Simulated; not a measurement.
# V_Ge (−2) in a 48-atom cell of ThGeO4 (I4_1/amd), part 2 of 2

How does the lattice of ThGeO4 (I4_1/amd) respond to V_Ge at charge −2, and which states lie at the filling edge? The model is a cell of 48 host atoms with 1 Ge taken out.

Plane-wave PAW DFT, PBEsol; relaxation and single points of a defect supercell at fixed charge in a uniform background.

So far: The structure; Relaxing the atoms, PBEsol.

**3. Levels and charges at this geometry**

Level of this step: plane-wave PAW DFT, PBEsol; single point of a charged defect supercell on the structure relaxed with PBEsol.

Defect states can disperse in a cell of this size, so the energy is taken again at a 2×2×2 shifted mesh, on the relaxed structure. This run also reports how far each state near the gap is spread.

The sampling is now a 2×2×2 shifted mesh.

Input file qm2.point/input.yaml:

```yaml
crystal:
  checkpoint: "../qm2.relax_smeared.run"
  host: checkpoint
total_charge: -2
basis:
  ecutwfc: 420
  xc_grid: 2
hamiltonian:
  xc: pbesol
kpoints:
  mp_grid: { grid: [2, 2, 2], shift: [0.5, 0.5, 0.5] }
scf:
  occupations: { method: fermi_dirac, width: 0.01 }
  max_iter: 60
output:
  forces: true
  eigenvalues: true
  charged_corrections:
    epsilon: [3.93, 3.93, 4.27]
    static_epsilon: [14.55, 14.55, 13.71]
    defect_position: [0.5, 0.5, 0.5]
  eigenstates: { localisation: true }
  populations: true
checkpoint:
  read: "../qm2.relax_smeared.run"
  write: "../qm2.point.run"
  compress: false
  write_wavefunctions: false
  write_every: 100000
```

Run with:

```console
> dft run input.yaml --threads 4 --pin off --max-ram 7536MiB --backend cpu --events-out ev --progress --plain --runs-dir out
```

Numbers of over 12 decimals in the logs are rounded to 6 here.

What it wrote:

```text
[...]
crystal.checkpoint: the structure is that of <dir>, a `relax` run, at its step 6: its result, under pbesol at a charge of -2 e; 47 atoms read, 0 with a starting moment; crystal.structure_sha256 for this input is
Th: projections on atomic orbitals take those of the free atom [Xe 4f14 5d10] 5f0 6s2 6p6 6d2 7s2, of charge +0.00 (hamiltonian.pseudopotentials.projection_atoms); [...]
[...]
Crystal: 47 atoms, lattice volume = 684.155 Å³
Basis set: ecut = 420 eV, 13357 PW (Γ), exchange–correlation on 144×144×144 points (8 copies of the dense FFT grid, shifted against one another)
Bands: 241, of which v1, the nominal top of the filled ones, is band 194 counted from 1 (193 counted from 0)
Symmetry: 1 space group operations
[...]
k-points: 4 of 8 (time reversal used)
[...]
Stability of the state it starts from, as read at its close in the unpolarized treatment: not read negative (Ritz values of 1 − χ₀K, real part plus size of imaginary part, from 1.1 to 1.4, by its mixing steps under no symmetry)
[...]
SCF iter  19: F=-152197.464120 eV  HF=-152197.464120 eV  |F-HF|=8.15e-8  |Δ(HF+E_count)|=   1.80e-8  Δρ=3.12e-6  dr2=9.33e-8  ethr=2.58e-11  ⟨swp⟩=5.5  Hψ=3066  notcnv=0
SCF 1 converged in 19 iterations: F = -152197.464120 eV  dr2 = 9.33e-8
[...]
SCF converged after 19 iterations
Free energy (F): -152197.464120 eV
[...]
Internal energy: -152197.442032 eV  (E = F + TS)
E sigma→0 (E₀):  -152197.453076 eV
Entropy (-TS):   -0.022088 eV (-0.470 meV/atom)
Fermi energy:    7.553588 eV
[...]
--- Forces (eV/Å), atoms counted from 1 ---
  atom   1  Th    -0.00220181     0.00930172    -0.00024482
  atom   2  Th     0.01069448    -0.00171361     0.05549674
  [... 1 atom left out ...]
  atom   4  Th    -0.00922645     0.00427788    -0.04156457
  [... 13 atoms left out ...]
  atom  18  O     -0.00057520    -0.00270716    -0.06071811
  [... 1 atom left out ...]
  atom  20  O     -0.02064830    -0.00455121    -0.02926009
  [... 4 atoms left out ...]
  atom  25  O      0.00268917     0.00217232    -0.02609120
  [... 3 atoms left out ...]
  atom  29  O     -0.00077583     0.01364034    -0.07210026
  [... 3 atoms left out ...]
  atom  33  O     -0.00536185     0.00161731     0.06767669
  [... 5 atoms left out ...]
  atom  39  O     -0.00349712    -0.01716376     0.03180703
  [... 2 atoms left out ...]
  atom  42  O      0.00766271     0.00671662     0.02692969
  [... 3 atoms left out ...]
  atom  46  O      0.00285413     0.00466820     0.05655149
  [... 1 atom left out ...]
  max |Σ_I F_I| component: 1.04e-4 eV/Å
[...]
F Makov-Payne    = n/a  (the rows are of the electrons' constant alone; dft place-levels tells what screens the charge)
[...]
--- Band table (eV) ---
[...]
[... further k-points left out ...]
--- Löwdin populations: 47 sites ---
  site symbol       q [e]
     0     Th     10.8882
     1     Th     10.9233
  [... 1 atom left out ...]
     3     Th     10.9239
  [... 13 atoms left out ...]
    17      O      6.3969
  [... 1 atom left out ...]
    19      O      6.6145
  [... 4 atoms left out ...]
    24      O      6.6147
  [... 3 atoms left out ...]
    28      O      6.3967
  [... 3 atoms left out ...]
    32      O      6.3966
  [... 5 atoms left out ...]
    38      O      6.6149
  [... 2 atoms left out ...]
    41      O      6.6142
  [... 3 atoms left out ...]
    45      O      6.3967
  [... 1 atom left out ...]
  spilling = 0.004033 (of n_electrons = 388.000000)
```

Elapsed: 87 s, on 4 threads of Arm Neoverse V1, shared host; peak memory 3.2 GiB; 5.6 min of CPU time.

Reading the cycles: dr2 is the Hartree energy of the density residual (eV), the measure of convergence; HF is the Harris–Foulkes estimate of the energy, which meets the free energy F at convergence.

Under PBEsol at a 2×2×2 shifted mesh the largest force component on this structure is 0.11 eV/Å, so it isn't at rest in these settings.

From eigenstates.tsv, first k-point; energies on the run's zero. The participation number counts the atoms that a state is spread over, of 47; bands count from 0.

```csv
spin,band,energy (eV),occupation,participation,largest share on,share
both,189,7.118,2.00,12.2,O18,0.16
both,190,7.158,2.00,11.4,O29,0.15
both,191,7.291,2.00,9.2,O29,0.19
both,192,7.379,2.00,13.2,O46,0.13
both,193,7.536,1.70,13.5,O29,0.13
both,194,7.564,0.52,12.7,O18,0.13
both,195,11.546,0.00,42.4,Ge14,0.04
both,196,12.232,0.00,24.5,Th1,0.11
both,197,12.292,0.00,13.6,Th3,0.20
both,198,12.442,0.00,15.2,Th3,0.16
both,199,12.511,0.00,12.3,Th1,0.23
```

Löwdin populations of the atoms near the centre, and their excess over far atoms of the same element, which can also hold differences between inequivalent host sites (the log counts sites from 0):

```csv
atom,distance from the centre (Å),electrons,excess
O29,1.97,6.397,-0.236
O18,1.97,6.397,-0.236
O33,1.97,6.397,-0.237
O46,1.98,6.397,-0.236
Th2,3.14,10.923,0.035
Th4,3.14,10.924,0.036
O20,3.62,6.614,-0.019
O25,3.63,6.615,-0.018
```

From the caveats of place-levels on the PBEsol run of this state at a 2×2×2 shifted mesh, each cut to its opening words:

- charge −2: it parts from the run at its places by a charge that spreads by about 3.3 Å along one vector (1.4 Å or more is wide), by its potential at epsilon [3.93, 3.93, [...]
- charge −2: its alignment with the host at atomic sites is doubtful: the cell is too small to show whether the defect's potential has decayed: take a larger one

**4. Results**

- charge: −2
- total moment: none, the run has no spin polarisation
- energy over the lowest state of this charge, uncorrected: 0.25 eV
- energy gained in the first finished relaxation of this state as set up: 2.57 eV, from the randomly displaced start
- largest displacement from the ideal sites: 0.22 Å
- atoms nearest to the centre: O 1.97, O 1.97, O 1.97, O 1.98, Th 3.14, Th 3.14 Å
- correction by place-levels, image charge and alignment (PBEsol): 1.44 eV
- states at the filling edge: filled in part

What this shows: At charge −2 the cell relaxes by 2.57 eV from its start (a figure that depends in part on that start) in its first finished relaxation; after the last one (PBEsol) atoms stand up to 0.22 Å from the ideal sites. place-levels (PBEsol) holds charge −2 at 2 μB (lowest) and 0 μB (0.35 eV over the lowest), and puts (−1/−2) at 0.48 eV and (−2/−3) at 0.94 eV above the valence top, with a gap of 3.90 eV. Another run of this charge, with another spin or start, lies 0.25 eV lower under PBEsol at a 2×2×2 shifted mesh, so this is not the ground state. The energy fell by 2.567 eV from the randomly displaced start; against the sites as typed, O46 ends farthest off, by 0.22 Å, once the mean shift is taken out. Under PBEsol at a 2×2×2 shifted mesh, some levels at the filling edge are filled in part, under a smearing of 0.01 eV. Fixed occupations did not converge here, and a width of 0.01 eV did. Limits: PBEsol makes the gap too small and tends to spread out bound carriers; spin–orbit coupling, which can matter with heavy atoms, is left out; force components of up to 0.11 eV/Å remain in a run at the final settings.

[Logs are printed without paths, hosts, clocks, repeated set-up lines and the standing remarks that a program may print on its own settings, such as how far it seeks lower states.]

[Hosts, paths, dates, database ids (printed as entryN), source tags and the programs' standing remarks are cut or masked in the printed files.]

[A defect's name tells the site on which it was built; relaxed atoms can leave that site.]

[For some hosts the program warned that the k-mesh of the response run may be too coarse for force constants and the static dielectric constant; such warnings are not shown here.]
